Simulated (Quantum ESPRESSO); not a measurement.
# BaCoS2: which magnetic order is lowest, part 3 of 3

Aim: find out which collinear order of BaCoS2 costs least.

Quantum ESPRESSO 7.5; PBEsol with U = 3.5 eV on Co d (ortho-atomic projectors); plane waves with GBRV 1.5 PBEsol potentials, no spin-orbit coupling.

So far, absolute magnetization (μB): step 2 (start 1: ferro ++) 5.84; step 3 (run 2, typed as antiferro +−) 5.52; step 5 (the lowest state again, with its states saved) 5.52.

## 6. Another way to count moments

Level of this step: PBEsol with U = 3.5 eV on Co d (ortho-atomic projectors); plane waves with GBRV 1.5 PBEsol potentials, no spin-orbit coupling, projections on orthogonalised atomic orbitals (Quantum ESPRESSO).

projwfc.x projects the saved states on orthogonalised atomic orbitals of the pseudopotential files.

Output:

```text
[banner, memory and clock lines left out]
Program PROJWFC v.7.5 starts

     [... lines left out ...]
     IMPORTANT: XC functional enforced from input :
     Exchange-correlation= PBESOL
                           (   1   4  10   8   0   0   0)
     Any further DFT definition will be discarded
     Please, verify this is what you really want

     G-vector sticks info

     Check: negative core charge=   -0.000011

     negative rho (up, down):  8.916E-02 8.916E-02

     Gaussian broadening (read from input): ngauss,degauss=   0    0.010000

     Calling projwave ....

  Problem Sizes
  natomwfc =           68
  nbnd     =           55
  nkstot   =           28
  npwx     =         5406
  nkb      =          158

     Atomic states used for projection
     (read from pseudopotential files):

     state #   1: atom   1 (Ba ), wfc  1 (l=0 m= 1)
     state #   2: atom   1 (Ba ), wfc  2 (l=1 m= 1)
     state #   3: atom   1 (Ba ), wfc  2 (l=1 m= 2)
     state #   4: atom   1 (Ba ), wfc  2 (l=1 m= 3)
     state #   5: atom   1 (Ba ), wfc  3 (l=2 m= 1)
     state #   6: atom   1 (Ba ), wfc  3 (l=2 m= 2)
     state #   7: atom   1 (Ba ), wfc  3 (l=2 m= 3)
     state #   8: atom   1 (Ba ), wfc  3 (l=2 m= 4)
     state #   9: atom   1 (Ba ), wfc  3 (l=2 m= 5)
     state #  10: atom   1 (Ba ), wfc  4 (l=0 m= 1)
     state #  11: atom   1 (Ba ), wfc  5 (l=1 m= 1)
     state #  12: atom   1 (Ba ), wfc  5 (l=1 m= 2)
     state #  13: atom   1 (Ba ), wfc  5 (l=1 m= 3)
     state #  14: atom   2 (Ba ), wfc  1 (l=0 m= 1)
     state #  15: atom   2 (Ba ), wfc  2 (l=1 m= 1)
     state #  16: atom   2 (Ba ), wfc  2 (l=1 m= 2)
     state #  17: atom   2 (Ba ), wfc  2 (l=1 m= 3)
     state #  18: atom   2 (Ba ), wfc  3 (l=2 m= 1)
     state #  19: atom   2 (Ba ), wfc  3 (l=2 m= 2)
     state #  20: atom   2 (Ba ), wfc  3 (l=2 m= 3)
     state #  21: atom   2 (Ba ), wfc  3 (l=2 m= 4)
     state #  22: atom   2 (Ba ), wfc  3 (l=2 m= 5)
     state #  23: atom   2 (Ba ), wfc  4 (l=0 m= 1)
     state #  24: atom   2 (Ba ), wfc  5 (l=1 m= 1)
     state #  25: atom   2 (Ba ), wfc  5 (l=1 m= 2)
     state #  26: atom   2 (Ba ), wfc  5 (l=1 m= 3)
     state #  27: atom   3 (Co1), wfc  1 (l=0 m= 1)
     state #  28: atom   3 (Co1), wfc  2 (l=1 m= 1)
     state #  29: atom   3 (Co1), wfc  2 (l=1 m= 2)
     state #  30: atom   3 (Co1), wfc  2 (l=1 m= 3)
     state #  31: atom   3 (Co1), wfc  3 (l=2 m= 1)
     state #  32: atom   3 (Co1), wfc  3 (l=2 m= 2)
     state #  33: atom   3 (Co1), wfc  3 (l=2 m= 3)
     state #  34: atom   3 (Co1), wfc  3 (l=2 m= 4)
     state #  35: atom   3 (Co1), wfc  3 (l=2 m= 5)
     state #  36: atom   3 (Co1), wfc  4 (l=0 m= 1)
     state #  37: atom   3 (Co1), wfc  5 (l=1 m= 1)
     state #  38: atom   3 (Co1), wfc  5 (l=1 m= 2)
     state #  39: atom   3 (Co1), wfc  5 (l=1 m= 3)
     state #  40: atom   4 (Co2), wfc  1 (l=0 m= 1)
     state #  41: atom   4 (Co2), wfc  2 (l=1 m= 1)
     state #  42: atom   4 (Co2), wfc  2 (l=1 m= 2)
     state #  43: atom   4 (Co2), wfc  2 (l=1 m= 3)
     state #  44: atom   4 (Co2), wfc  3 (l=2 m= 1)
     state #  45: atom   4 (Co2), wfc  3 (l=2 m= 2)
     state #  46: atom   4 (Co2), wfc  3 (l=2 m= 3)
     state #  47: atom   4 (Co2), wfc  3 (l=2 m= 4)
     state #  48: atom   4 (Co2), wfc  3 (l=2 m= 5)
     state #  49: atom   4 (Co2), wfc  4 (l=0 m= 1)
     state #  50: atom   4 (Co2), wfc  5 (l=1 m= 1)
     state #  51: atom   4 (Co2), wfc  5 (l=1 m= 2)
     state #  52: atom   4 (Co2), wfc  5 (l=1 m= 3)
     state #  53: atom   5 (S  ), wfc  1 (l=0 m= 1)
     state #  54: atom   5 (S  ), wfc  2 (l=1 m= 1)
     state #  55: atom   5 (S  ), wfc  2 (l=1 m= 2)
     state #  56: atom   5 (S  ), wfc  2 (l=1 m= 3)
     state #  57: atom   6 (S  ), wfc  1 (l=0 m= 1)
     state #  58: atom   6 (S  ), wfc  2 (l=1 m= 1)
     state #  59: atom   6 (S  ), wfc  2 (l=1 m= 2)
     state #  60: atom   6 (S  ), wfc  2 (l=1 m= 3)
     state #  61: atom   7 (S  ), wfc  1 (l=0 m= 1)
     state #  62: atom   7 (S  ), wfc  2 (l=1 m= 1)
[...]
spin up      =   4.9713, p =  3.3025, pz=  1.0991, px=  1.1019, py=  1.1014,
                 spin up      =   4.9713, d =  0.5893, dz2=  0.1588, dxz=  0.0967, dyz=  0.0947, dx2-y2=  0.1592, dxy=  0.0798,
                 spin down    =   4.9877, s =  1.0822,
                 spin down    =   4.9877, p =  3.3069, pz=  1.0998, px=  1.1037, py=  1.1033,
                 spin down    =   4.9877, d =  0.5986, dz2=  0.1547, dxz=  0.1025, dyz=  0.0992, dx2-y2=  0.1632, dxy=  0.0790,
                 polarization =  -0.0165, s = -0.0027, p = -0.0044, d = -0.0094,
     Atom #   3: total charge =  17.1444, s =  2.4484, p =  7.3259, d =  7.3702,
                 spin up      =   9.8534, s =  1.2407,
                 spin up      =   9.8534, p =  3.6851, pz=  1.2374, px=  1.2234, py=  1.2243,
                 spin up      =   9.8534, d =  4.9276, dz2=  0.9780, dxz=  0.9887, dyz=  0.9889, dx2-y2=  0.9904, dxy=  0.9816,
                 spin down    =   7.2910, s =  1.2077,
                 spin down    =   7.2910, p =  3.6408, pz=  1.2283, px=  1.2059, py=  1.2065,
                 spin down    =   7.2910, d =  2.4425, dz2=  0.9484, dxz=  0.1490, dyz=  0.1166, dx2-y2=  0.9768, dxy=  0.2517,
                 polarization =   2.5624, s =  0.0329, p =  0.0443, d =  2.4851,
     Atom #   4: total charge =  17.1448, s =  2.4483, p =  7.3258, d =  7.3706,
                 spin up      =   7.2915, s =  1.2077,
                 spin up      =   7.2915, p =  3.6408, pz=  1.2283, px=  1.2059, py=  1.2065,
                 spin up      =   7.2915, d =  2.4430, dz2=  0.9484, dxz=  0.1503, dyz=  0.1160, dx2-y2=  0.9767, dxy=  0.2516,
                 spin down    =   9.8533, s =  1.2406,
                 spin down    =   9.8533, p =  3.6851, pz=  1.2374, px=  1.2234, py=  1.2243,
                 spin down    =   9.8533, d =  4.9276, dz2=  0.9780, dxz=  0.9887, dyz=  0.9889, dx2-y2=  0.9904, dxy=  0.9816,
                 polarization =  -2.5618, s = -0.0329, p = -0.0443, d = -2.4846,
     Atom #   5: total charge =   5.9986, s =  1.4907, p =  4.5078, d =  0.0000,
                 spin up      =   3.0437, s =  0.7460,
                 spin up      =   3.0437, p =  2.2977, pz=  0.7207, px=  0.7889, py=  0.7881,
                 spin up      =   3.0437, d =  0.0000, dz2=  0.0000, dxz=  0.0000, dyz=  0.0000, dx2-y2=  0.0000, dxy=  0.0000,
                 spin down    =   2.9548, s =  0.7447,
                 spin down    =   2.9548, p =  2.2101, pz=  0.7256, px=  0.7418, py=  0.7427,
                 spin down    =   2.9548, d =  0.0000, dz2=  0.0000, dxz=  0.0000, dyz=  0.0000, dx2-y2=  0.0000, dxy=  0.0000,
                 polarization =   0.0889, s =  0.0013, p =  0.0876, d =  0.0000,
     Atom #   6: total charge =   5.9986, s =  1.4907, p =  4.5078, d =  0.0000,
                 spin up      =   2.9548, s =  0.7447,
                 spin up      =   2.9548, p =  2.2101, pz=  0.7256, px=  0.7418, py=  0.7427,
                 spin up      =   2.9548, d =  0.0000, dz2=  0.0000, dxz=  0.0000, dyz=  0.0000, dx2-y2=  0.0000, dxy=  0.0000,
                 spin down    =   3.0437, s =  0.7460,
                 spin down    =   3.0437, p =  2.2977, pz=  0.7207, px=  0.7888, py=  0.7881,
                 spin down    =   3.0437, d =  0.0000, dz2=  0.0000, dxz=  0.0000, dyz=  0.0000, dx2-y2=  0.0000, dxy=  0.0000,
                 polarization =  -0.0889, s = -0.0013, p = -0.0875, d =  0.0000,
     Atom #   7: total charge =   5.8042, s =  1.5085, p =  4.2957, d =  0.0000,
                 spin up      =   2.9021, s =  0.7542,
                 spin up      =   2.9021, p =  2.1479, pz=  0.7554, px=  0.6970, py=  0.6955,
                 spin up      =   2.9021, d =  0.0000, dz2=  0.0000, dxz=  0.0000, dyz=  0.0000, dx2-y2=  0.0000, dxy=  0.0000,
                 spin down    =   2.9021, s =  0.7542,
                 spin down    =   2.9021, p =  2.1478, pz=  0.7554, px=  0.6970, py=  0.6954,
                 spin down    =   2.9021, d =  0.0000, dz2=  0.0000, dxz=  0.0000, dyz=  0.0000, dx2-y2=  0.0000, dxy=  0.0000,
                 polarization =   0.0001, s =  0.0000, p =  0.0001, d =  0.0000,
     Atom #   8: total charge =   5.8042, s =  1.5085, p =  4.2957, d =  0.0000,
                 spin up      =   2.9021, s =  0.7542,
                 spin up      =   2.9021, p =  2.1479, pz=  0.7554, px=  0.6970, py=  0.6955,
                 spin up      =   2.9021, d =  0.0000, dz2=  0.0000, dxz=  0.0000, dyz=  0.0000, dx2-y2=  0.0000, dxy=  0.0000,
                 spin down    =   2.9021, s =  0.7542,
                 spin down    =   2.9021, p =  2.1478, pz=  0.7554, px=  0.6970, py=  0.6954,
                 spin down    =   2.9021, d =  0.0000, dz2=  0.0000, dxz=  0.0000, dyz=  0.0000, dx2-y2=  0.0000, dxy=  0.0000,
                 polarization =   0.0001, s =  0.0000, p =  0.0001, d =  0.0000,
     Spilling Parameter:   0.0024
```

Wall time 3.2 s (4 MPI ranks of Arm Neoverse V1, shared host); peak memory 0.49 GiB.

```csv
atom,moment in the sphere (μB),Löwdin moment (μB),Löwdin charge (e)
Ba1,0.003,0.017,9.959
Ba2,-0.003,-0.017,9.959
Co3,2.421,2.562,17.144
Co4,-2.420,-2.562,17.145
S5,0.053,0.089,5.999
S6,-0.053,-0.089,5.999
S7,0.000,0.000,5.804
S8,0.000,0.000,5.804
```

## 7. Occupations of the corrected shells in the lowest state

Occupations of the Hubbard shells:

```csv
block,type,shell,spin,electrons,occupation numbers
3,Co1,3d,up,4.928,0.978 0.982 0.989 0.989 0.990
3,Co1,3d,down,2.443,0.116 0.150 0.252 0.948 0.977
4,Co2,3d,up,2.443,0.116 0.150 0.252 0.948 0.977
4,Co2,3d,down,4.928,0.978 0.982 0.989 0.989 0.990
```

## 8. Summary of results

| Quantity | Value |
| --- | --- |
| lowest state found | antiferromagnetic (from antiferro +-) |
| largest site moment | 2.42 μB |
| next state with moments | ferromagnetic, 13.6 meV a seeded atom higher |

**Reading.** The smearing terms TS of the orders run from 5.5 to 10 meV a seeded atom, so the differences would change at a smaller width: an order with a larger TS is lowered more by the smearing. The largest moment reads 2.42 μB in the sphere and 2.56 μB by Löwdin projection; a site moment hangs on how space is shared out. This is the lowest of 2 collinear or spinless starts, no proof of the ground state.

[Logs and program files are shortened in this print: banners, set-up blocks, solver, clock and traceback lines can be left out without a mark of their own.]

[Logs are printed without paths, hosts, clocks, repeated set-up lines and the standing remarks that a program may print on its own settings, such as how far it seeks lower states.]

[Hosts, paths, dates, database ids (printed as entryN), source tags and the programs' standing remarks are cut or masked in the printed files.]

[Where a cell is said to come from a database of computed structures, the database is the Materials Project.]
